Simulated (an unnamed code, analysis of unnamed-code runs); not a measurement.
## Optical absorption of Li2ZnCl4 (Fd-3m) with V_Cl

Aim: the independent-particle absorption of cells with V_Cl in several charge states. Model: a cell of 56 host atoms with 1 Cl taken out, relaxed beforehand.

Calculated with the unnamed code; plane-wave PAW DFT, PBEsol; independent-particle dielectric function of a defect supercell; PAW set soft_1.

### 1. Set-up

The cell holds 55 atoms: 16 Li, 8 Zn and 31 Cl. Its edges and angles: a = 10.232 Å, b = 10.232 Å, c = 10.232 Å, α = 90.0°, β = 90.0°, γ = 90.0°. It derives from Li2ZnCl4 (space group Fd-3m). Nearest the centre at fractional (0.378, 0.622, 0.622): Zn22 at 2.08 Å, Li6 at 2.75 Å, Li1 at 2.75 Å, Li12 at 2.75 Å, Cl32 at 3.45 Å, Cl55 at 3.46 Å, Cl50 at 3.46 Å, Cl45 at 3.56 Å.

The cell's shortest repeat is 10.2 Å.

### 2. The defect cell, charge 0, moment 1

Transitions between the cell's levels are summed on a mesh, with many empty bands, at the relaxed structure of each charge.

Contents of abs.q0_M1/input.yaml:

```yaml
crystal:
  lattice:
    - [10.23227833, 0.0, 0.0]
    - [0.0, 10.23227833, 0.0]
    - [0.0, 0.0, 10.23227833]
  atoms:
    - { symbol: Li, position: [0.37808929391, 0.35260962722, 0.62269264085] }
    - { symbol: Li, position: [0.37185094322, 0.87757460118, 0.12187307465] }
    - { symbol: Li, position: [0.8750374112, 0.37576239052, 0.12550933723] }
    - { symbol: Li, position: [0.87896930262, 0.8775805315, 0.62892109069] }
    - { symbol: Li, position: [0.37186491964, 0.12129082913, 0.87800009849] }
    - { symbol: Li, position: [0.37799162054, 0.62225318214, 0.35319980048] }
    - { symbol: Li, position: [0.87511625289, 0.12519116873, 0.3760714875] }
    - { symbol: Li, position: [0.8792118701, 0.62842644414, 0.87773201846] }
    - { symbol: Li, position: [0.12271952236, 0.12130363339, 0.6287960763] }
    - { symbol: Li, position: [0.12268269261, 0.62846899384, 0.1216617058] }
    - { symbol: Li, position: [0.62456565514, 0.1250328943, 0.12566600069] }
    - { symbol: Li, position: [0.64744621551, 0.62209942042, 0.62279391225] }
    - { symbol: Li, position: [0.12407023607, 0.38157735279, 0.87670789103] }
    - { symbol: Li, position: [0.12398681795, 0.87614681816, 0.382124394] }
    - { symbol: Li, position: [0.62469862239, 0.37543085655, 0.37598895815] }
    - { symbol: Li, position: [0.61868097733, 0.8759864793, 0.87693436935] }
    - { symbol: Zn, position: [-0.00037201394, 0.00060392295, 0.0011286002] }
    - { symbol: Zn, position: [0.00532175165, 0.49900285071, 0.49953555185] }
    - { symbol: Zn, position: [0.50121037836, -0.00514218937, 0.4996425334] }
    - { symbol: Zn, position: [0.5011657532, 0.49905304695, -0.00455096018] }
    - { symbol: Zn, position: [0.2486746272, 0.25227424634, 0.25267696907] }
    - { symbol: Zn, position: [0.2614857649, 0.73906901001, 0.73934391757] }
    - { symbol: Zn, position: [0.74800193525, 0.25214323903, 0.75208943297] }
    - { symbol: Zn, position: [0.74804041509, 0.75143992458, 0.25278750437] }
    - { symbol: Cl, position: [0.3776704137, 0.12459722699, 0.12504108234] }
    - { symbol: Cl, position: [0.87565897637, 0.12456714232, 0.62301134664] }
    - { symbol: Cl, position: [0.87564255713, 0.62255683646, 0.12498059483] }
    - { symbol: Cl, position: [0.371317619, 0.37335192085, 0.86676574371] }
    - { symbol: Cl, position: [0.37127816445, 0.86627017027, 0.37389847127] }
    - { symbol: Cl, position: [0.87142810025, 0.37362313513, 0.37402010013] }
    - { symbol: Cl, position: [0.86865581777, 0.87364827173, 0.87420519648] }
    - { symbol: Cl, position: [0.37753037393, 0.38265754978, 0.38320318698] }
    - { symbol: Cl, position: [0.37899975135, 0.88192577156, 0.88252167021] }
    - { symbol: Cl, position: [0.87633465045, 0.38093503343, 0.87897144527] }
    - { symbol: Cl, position: [0.87630670616, 0.87864614499, 0.38132430081] }
    - { symbol: Cl, position: [0.37143024311, 0.12093605295, 0.62934626767] }
    - { symbol: Cl, position: [0.37141407489, 0.62882594347, 0.12148523568] }
    - { symbol: Cl, position: [0.87062988163, 0.12966626841, 0.13004506626] }
    - { symbol: Cl, position: [0.87921309185, 0.62883767477, 0.62916967472] }
    - { symbol: Cl, position: [0.13399713101, 0.3733300068, 0.62941424505] }
    - { symbol: Cl, position: [0.12656039794, 0.87367503917, 0.13211562672] }
    - { symbol: Cl, position: [0.62661749961, 0.37356478624, 0.12931886523] }
    - { symbol: Cl, position: [0.62688205988, 0.86621575665, 0.62952931339] }
    - { symbol: Cl, position: [0.12652268012, 0.13157728021, 0.87413416358] }
    - { symbol: Cl, position: [0.13392825847, 0.62891566005, 0.37380361222] }
    - { symbol: Cl, position: [0.62660471523, 0.12875107619, 0.37414012007] }
    - { symbol: Cl, position: [0.6269574724, 0.62885324672, 0.86679165302] }
    - { symbol: Cl, position: [0.12163625384, 0.38090583748, 0.12436338743] }
    - { symbol: Cl, position: [0.11836248897, 0.88193550912, 0.62174656565] }
    - { symbol: Cl, position: [0.61758063288, 0.38256299796, 0.62313049393] }
    - { symbol: Cl, position: [0.61937701586, 0.87856322754, 0.12451320206] }
    - { symbol: Cl, position: [0.12161327094, 0.12392305319, 0.38128739538] }
    - { symbol: Cl, position: [0.11849455132, 0.62132485299, 0.88224639761] }
    - { symbol: Cl, position: [0.61939347822, 0.12382853745, 0.87913229705] }
    - { symbol: Cl, position: [0.61751045485, 0.62264212926, 0.38318966373] }
  host:
    repeats: [1, 1, 1]
    atoms:
      - { symbol: Li, position: [0.375, 0.375, 0.625] }
      - { symbol: Li, position: [0.375, 0.875, 0.125] }
      # ... 54 more atoms of the perfect host
basis:
  ecutwfc: 420
  xc_grid: 2
hamiltonian:
  xc: pbesol
  pseudopotentials: { kind: paw, paw: { folder: soft_1 }, xc_functional: pbe }
kpoints:
  mp_grid: { grid: [1, 1, 1] }
magnetization:
  spin_polarized: true
  initial_magnetization: 1
  spin_locking: { lock_magnetization: hard }
scf:
  occupations: { method: fermi_dirac, width: 0.01 }
  max_iter: 60
  n_extra_bands: 121
output:
  optics:
    e_range: [0.0, 8.0]
    de: 0.025
    sigma: 0.15
    kdotp_interpolation: "off"
    nscf_kmesh: { grid: [2, 2, 2] }
checkpoint:
  read: "../q0_M1.relax_smeared.run"
```

On the command line:

```
$ dft run input.yaml --threads 4 --pin off --max-ram 7536MiB --backend cpu --events-out ev --progress --plain --runs-dir out
```

Numbers of over 12 decimals in the logs are rounded to 6 here.

The log of the run:

```text
[... repeated set-up lines and file paths are left out, and long positions are rounded to six places ...]
scf.n_extra_bands = 121 over 181 filled bands (N_el = 361.0): the run solves 302 bands
Engine: dft, aarch64-unknown-linux-gnu
Pseudopotentials: kind: paw
Pseudopotential: Li, paw, valence charge 3, recommended cutoff 420 eV (normal), soft_1/Li.paw
Pseudopotential: Zn, paw, valence charge 12, recommended cutoff 420 eV (normal), soft_1/Zn.paw
Pseudopotential: Cl, paw, valence charge 7, recommended cutoff 420 eV (normal), soft_1/Cl.paw
Functional definition: PBEsol
  exchange = pbesol_x
  correlation = pbesol_c
Crystal: 55 atoms, lattice volume = 1071.315 Å³
Basis set: ecut = 420 eV, 20863 PW (Γ), exchange–correlation on 144×144×144 points (8 copies of the dense FFT grid, shifted against one another)
Bands: 302, of which v1, the nominal top of the filled ones, is band 181 counted from 1 (180 counted from 0)
Symmetry: 1 space group operations
Space group: P1 (ITA 1), of the structure as read, at distance tolerance 1.0e-4 Å
Magnetic group: BNS 1.1 (UNI 1), of the structure as read, at distance tolerance 1.0e-4 Å
k-points: 1
Non-local potential: Li, projectors of the file, l = 0: 3, l = 1: 2, l = 2: 1
Non-local potential: Zn, projectors of the file, l = 0: 2, l = 1: 2, l = 2: 3, l = 3: 1
Non-local potential: Cl, projectors of the file, l = 0: 2, l = 1: 2, l = 2: 1
PAW form: soft (Blöchl's): semilocal exchange-correlation on the pseudo side does not see the compensation charge
PAW frozen core: Zn, regenerated for the run's functional, and the local potential with it (the file was generated under x = pbe(κ = 0.804, μ = 0.219515), c = pbe(β = 0.066725))
PAW frozen core: Cl, regenerated for the run's functional, and the local potential with it (the file was generated under x = pbe(κ = 0.804, μ = 0.219515), c = pbe(β = 0.066725))
PAW one-centre angular grid: Li, 110 points (default); XC on 64 Gauss nodes
PAW one-centre angular grid: Zn, 590 points (default); XC on 64 Gauss nodes
PAW one-centre angular grid: Cl, 110 points (default); XC on 64 Gauss nodes
Initial density: read from a saved state, or passed on in memory by an earlier SCF of this step, an earlier step, the calling program or the single point that the run made first
Stability of the state it starts from, as read at its close in the collinear treatment: not read negative (Ritz values of 1 − χ₀K, real part plus size of imaginary part, from 1.1 to 1.1, by its mixing steps under no symmetry); [...]
Starting moments: Σ|m| = 1 μB on 55 of 55 sites; this step starts from the density that it was given
Initial wavefunctions: those read from a saved state, or passed on in memory by an earlier step or the calling program
Functional: x = pbesol(κ = 0.804, μ = 0.123457), c = pbesol(β = 0.046)
iter 1 solved again at ethr=2.39e-11 eV; its pass at ethr=3.10e-3 eV (dr2=8.61e-8 eV) is discarded
SCF iter   1: F=—  HF=-62462.039519 eV  |F-HF|=—  |Δ(HF+E_count)|=         —  Δρ=1.80e-6 (↑1.80e-6 ↓1.77e-6)  dr2=8.69e-8  dr2_m=1.27e-10  M=1.000 μB ∫|m|=1.059 μB  β_m=0.30  ethr=2.39e-11  ⟨swp⟩=17.5  Hψ=4500  notcnv=0  defer=11
preconditioner: auto → Resta (q_TF=auto, 2.276 Å⁻¹)  ε∞=3.1  [insulator: Δε(μ)=1.417 eV  Ē_g=14.072 eV  σ=0.010 eV  W_gap=1.00  n_scr=202 (ndim 8)  ℏωp=20.6 eV  f_vac=0.019  D(μ)=0.00/eV (n_scr^D=0)  ε∞_Penn≈3.1]
spin=Collinear: Resta preconditioning applied to the charge; magnetization (m = ρ↑ − ρ↓) channel mixes plain (no charge-response kernel on spin).
SCF iter   2: F=—  HF=-62462.039519 eV  |F-HF|=—  |Δ(HF+E_count)|=   3.26e-8  Δρ=4.95e-7 (↑4.95e-7 ↓4.48e-7)  dr2=1.62e-8  dr2_m=6.89e-11  M=1.000 μB ∫|m|=1.059 μB  β_m=0.34  ethr=2.39e-11  ⟨swp⟩=2.0  Hψ=909  notcnv=0  defer=7
SCF iter   3: F=—  HF=-62462.039519 eV  |F-HF|=—  |Δ(HF+E_count)|=   1.48e-9  Δρ=2.69e-7 (↑2.69e-7 ↓2.37e-7)  dr2=7.18e-9  dr2_m=3.01e-11  M=1.000 μB ∫|m|=1.059 μB  β_m=0.67  ethr=4.49e-12  ⟨swp⟩=2.0  Hψ=563  notcnv=0  defer=7
SCF iter   4: F=—  HF=-62462.039519 eV  |F-HF|=—  |Δ(HF+E_count)|=   3.92e-9  Δρ=7.29e-8 (↑7.29e-8 ↓7.20e-8)  dr2=5.12e-10  dr2_m=2.19e-12  M=1.000 μB ∫|m|=1.059 μB  β_m=0.78  ethr=1.99e-12  ⟨swp⟩=2.0  Hψ=737  notcnv=0  defer=7
SCF iter   5: F=—  HF=-62462.039519 eV  |F-HF|=—  |Δ(HF+E_count)|=  2.84e-10  Δρ=4.79e-8 (↑4.45e-8 ↓4.79e-8)  dr2=5.55e-11  dr2_m=3.61e-13  M=1.000 μB ∫|m|=1.059 μB  β_m=0.71  ethr=1.00e-12  ⟨swp⟩=2.0  Hψ=520  notcnv=0  defer=7
SCF iter   6: F=-62462.039519 eV  HF=-62462.039519 eV  |F-HF|=1.46e-11  |Δ(HF+E_count)|=  2.91e-11  Δρ=1.59e-8 (↑1.59e-8 ↓1.30e-8)  dr2=5.83e-12  dr2_m=1.35e-13  M=1.000 μB ∫|m|=1.059 μB  ethr=1.00e-12  ⟨swp⟩=15.0  Hψ=3080  notcnv=0
SCF 1 converged in 6 iterations: F = -62462.039519 eV  dr2 = 5.83e-12
[...]
NSCF: frozen V_eff on 8 k-points
SCF converged after 6 iterations
Stability checked in part: among states of this total moment the steps that led to this state did not find it unstable. No probe was made; neither looks for a lower state of another moment (fixed_total_moment; see scf.lower_state_search)
Magnetization: 1.0000 μB (181.0000 up, 180.0000 down)
Absolute magnetization: 1.0662 μB (∫|ρ↑−ρ↓|, with the PAW one-centre terms)
Spin contamination: 0.0021 ħ² per cell (⟨S²⟩ above its minimum at these occupations)
Per-site moments (μB) at R_I (Å): [(0.00146392, 0.978658), (0.00204321, 1.010875), (0.000256141, 1.039069), [... 52 left out ...]
Free energy (F): -62462.039519 eV
Harris-Foulkes:  -62462.039519 eV  (|F-HF|=1.46e-11)
Internal energy: -62462.039519 eV  (E = F + TS)
E sigma→0 (E₀):  -62462.039519 eV
Fermi energy:    5.197849 (↑ 5.512777, ↓ 3.782877) eV
--- Per-component energies (eV) ---
  E_band       = -2147.447103
  E_kinetic    = 6175.511611
  E_local      = -28298.085290  (includes V_loc(G=0)·N_el)
  E_nonlocal   = 7261.756088
  E_hartree    = 10324.315499
  E_xc         = -4061.221987
  E_vxc        = -4191.880681  (∫ρ·V_xc dr)
  E_paw        = -35148.832243  (= ΣΔE_a)
  E_vpaw       = -3743.385342  (= ΣTr[D̂ρ^β])
  E_aug_tail   = 0.005474  (compensation charges beyond the density's cutoff)
  E_ewald      = -18724.298915
  E_core_change = 8.810245  (= ΣΔE_core)
  E_smearing   = -0.000000  (= −TS)
  E_closure    = 0.000000  (closes the sum)
  Σ components = -62462.039519   (vs F -62462.039519, Δ=0.00e0)
--- Band table (eV) ---
  k-point 0 ↑: bands = ["-41.0342", "-41.0333", "-41.0331", "-40.9730", [... 294 left out ...] "14.4914", "14.4914", "14.5496", "14.5517"]
  k-point 0 ↓: bands = ["-41.0322", "-41.0314", "-41.0312", "-40.9729", [... 294 left out ...] "14.5043", "14.5462", "14.5562", "14.5564"]
```

Run time: 10 min. Hardware: 4 threads of Arm Neoverse V1, shared host; peak memory 5.8 GiB; 39 min of CPU time.

In the SCF lines HF is the Harris–Foulkes energy and dr2 the Hartree energy of the density residual, in eV; the loop may stop once dr2 is under the threshold and the program's other checks hold. Hψ counts applications of the Hamiltonian.

### 3. The defect cell, charge +1

abs.qp1/input.yaml differs from abs.q0_M1/input.yaml in the positions (at this state's minimum) and in:

```yaml
total_charge: 1
checkpoint:
  read: "../qp1.relax_smeared.run"
```

Left out against it: magnetization.

The log of the run:

```text
[...]
Crystal: 55 atoms, lattice volume = 1071.315 Å³
Basis set: ecut = 420 eV, 20863 PW (Γ), exchange–correlation on 144×144×144 points (8 copies of the dense FFT grid, shifted against one another)
Bands: 301, of which v1, the nominal top of the filled ones, is band 180 counted from 1 (179 counted from 0)
Symmetry: 1 space group operations
[...]
k-points: 1
[...]
SCF iter   7: F=-62467.693510 eV  HF=-62467.693510 eV  |F-HF|=1.46e-11  |Δ(HF+E_count)|=  7.28e-12  Δρ=2.06e-8  dr2=3.51e-12  ethr=1.00e-12  ⟨swp⟩=18.0  Hψ=1096  notcnv=0
SCF 1 converged in 7 iterations: F = -62467.693510 eV  dr2 = 3.51e-12
[...]
NSCF: frozen V_eff on 8 k-points
SCF converged after 7 iterations
Free energy (F): -62467.693510 eV
[...]
Internal energy: -62467.693510 eV  (E = F + TS)
E sigma→0 (E₀):  -62467.693510 eV
Fermi energy:    4.042587 eV
[...]
--- Band table (eV) ---
[...]
```

Elapsed: 4.7 min, on 4 threads; peak memory 5.3 GiB.

### 4. The perfect host on the matching mesh

The host's mesh is the supercell's, unfolded, so that both sums run over the same wave vectors; the defect cells' densities come from the zone centre alone.

Contents of abs.host/input.yaml:

```yaml
crystal:
  lattice:
    - [10.2322783256, 0.0, 0.0]
    - [0.0, 10.2322783256, 0.0]
    - [0.0, 0.0, 10.2322783256]
  atoms:
    - { symbol: Li, position: [0.375, 0.375, 0.625] }
    - { symbol: Li, position: [0.375, 0.875, 0.125] }
    - { symbol: Li, position: [0.875, 0.375, 0.125] }
    - { symbol: Li, position: [0.875, 0.875, 0.625] }
    - { symbol: Li, position: [0.375, 0.125, 0.875] }
    - { symbol: Li, position: [0.375, 0.625, 0.375] }
    - { symbol: Li, position: [0.875, 0.125, 0.375] }
    - { symbol: Li, position: [0.875, 0.625, 0.875] }
[... 42 atom lines left out ...]
    - { symbol: Cl, position: [0.6216279551, 0.3783720449, 0.6216279551] }
    - { symbol: Cl, position: [0.6216279551, 0.8783720449, 0.1216279551] }
    - { symbol: Cl, position: [0.1216279551, 0.1216279551, 0.3783720449] }
    - { symbol: Cl, position: [0.1216279551, 0.6216279551, 0.8783720449] }
    - { symbol: Cl, position: [0.6216279551, 0.1216279551, 0.8783720449] }
    - { symbol: Cl, position: [0.6216279551, 0.6216279551, 0.3783720449] }
basis:
  ecutwfc: 420
  xc_grid: 2
hamiltonian:
  xc: pbesol
  pseudopotentials: { kind: paw, paw: { folder: soft_1 }, xc_functional: pbe }
kpoints:
  mp_grid: { grid: [2, 2, 2] }
scf:
  occupations: { method: fixed }
  n_extra_bands: 112
output:
  optics:
    e_range: [0.0, 8.0]
    de: 0.025
    sigma: 0.15
    kdotp_interpolation: "off"
    nscf_kmesh: { grid: [2, 2, 2] }
```

The log of the run:

```text
[...]
Crystal: 56 atoms, lattice volume = 1071.315 Å³
Basis set: ecut = 420 eV, 20863 PW (Γ), exchange–correlation on 144×144×144 points (8 copies of the dense FFT grid, shifted against one another)
Bands: 296, of which v1, the nominal top of the filled ones, is band 184 counted from 1 (183 counted from 0)
Symmetry: 192 space group operations
[...]
k-points: 4 of 8
[...]
SCF iter   1: F=—  HF=-63543.885535 eV  |F-HF|=—  |Δ(HF+E_count)|=         —  Δρ=8.42e-2  dr2=4.73e1  ethr=3.10e-3  ⟨swp⟩=5.0  Hψ=4600  notcnv=0  defer=430
[...]
SCF iter  14: F=-63526.736063 eV  HF=-63526.736063 eV  |F-HF|=3.64e-11  |Δ(HF+E_count)|=  7.28e-12  Δρ=5.80e-9  dr2=2.89e-13  ethr=1.00e-12  ⟨swp⟩=16.5  Hψ=9423  notcnv=0
SCF 1 converged in 14 iterations: F = -63526.736063 eV  dr2 = 2.89e-13
[...]
SCF converged after 14 iterations
Free energy (F): -63526.736063 eV
[...]
Internal energy: -63526.736063 eV  (E = F + TS)
E sigma→0 (E₀):  -63526.736063 eV
Fermi energy:    2.159516 eV
[...]
--- Band table (eV) ---
[...]
[... further k-points left out ...]
```

Wall time 3.1 min (4 threads); peak memory 5.2 GiB; 12 min of CPU time.

### 5. Compared

The mean ε₂ has structure finer than the step of the table below, so its rows give means over 0.2 eV, whole bins alone (the curve runs from 0 to 8 eV). Peaks (eV: height): host 5.40: 3.00, 6.38: 2.53, 7.88: 6.41; charge 0 5.40: 2.57, 6.42: 2.34, 7.85: 5.43; charge +1 5.45: 2.58, 6.40: 2.44.

The mean ε₂ by photon energy; means over each step:

```tsv
photon energy (eV)	host	charge 0	charge +1
1.4	0	4.5e-4	0
1.6	0	0.0245	0
1.8	0	0.315	0
2.0	0	0.364	0
2.2	0	0.269	0
2.4	0	0.198	0
2.6	0	0.0410	0
2.8	0	0.00995	0
3.0	0	0.0660	0
3.2	0	0.194	0
3.4	0	0.225	0
3.6	0	0.242	5.7e-6
3.8	0.00211	0.514	0.00506
4.0	0.135	0.552	0.187
4.2	0.468	0.431	0.413
4.4	0.113	0.308	0.0842
4.6	0.0102	0.324	0.141
4.8	0.286	0.536	0.672
5.0	0.942	0.822	0.918
5.2	1.54	1.48	1.25
5.4	2.76	2.42	2.32
5.6	1.55	1.69	2.04
5.8	1.93	1.71	1.85
6.0	1.94	1.78	1.99
6.2	2.10	1.94	2.07
6.4	2.44	2.29	2.38
6.6	2.12	1.97	1.89
6.8	1.09	1.30	1.40
7.0	1.35	1.44	1.43
7.2	1.47	1.65	1.56
7.4	1.62	2.21	2.04
7.6	3.03	3.41	3.06
7.8	5.71	5.11	4.62
```

### 6. Summary of results

| Quantity | Value |
| --- | --- |
| direct onset of the host (ε₂ over 0.05) | 3.98 eV |
| tallest peaks under the host's onset, charge 0 | 1.90 eV (ε₂ 0.48), 2.20 eV (ε₂ 0.27), 3.45 eV (ε₂ 0.23) |
| tallest peaks under the host's onset, charge plus 1 | none |

In words: At charge 0, the defect absorbs under the host's onset, first at 1.90 eV. At charge +1, nothing absorbs clearly under the host's onset. Heights belong to one defect in 55 atoms, a concentration far above any doping. Independent particles: no excitons, no local fields and no lattice relaxation, on a coarse mesh: a row of peaks from a defect level into a band is a continuum sampled at few points, and ripples above the gap aren't structure. The onset is that of direct transitions, less the broadening. Keep in mind: sampling at the zone centre alone can move energies of charged and open-shell states by tenths of an eV or more in cells of this size; PBEsol makes the gap too small and tends to spread out bound carriers.

[Logs are printed without paths, hosts, clocks, repeated set-up lines and the standing remarks that a program may print on its own settings, such as how far it seeks lower states.]

[Hosts, paths, dates, database ids (printed as entryN), source tags and the programs' standing remarks are cut or masked in the printed files.]

[For some hosts the program warned that the k-mesh of the response run may be too coarse for force constants and the static dielectric constant; such warnings are not shown here.]
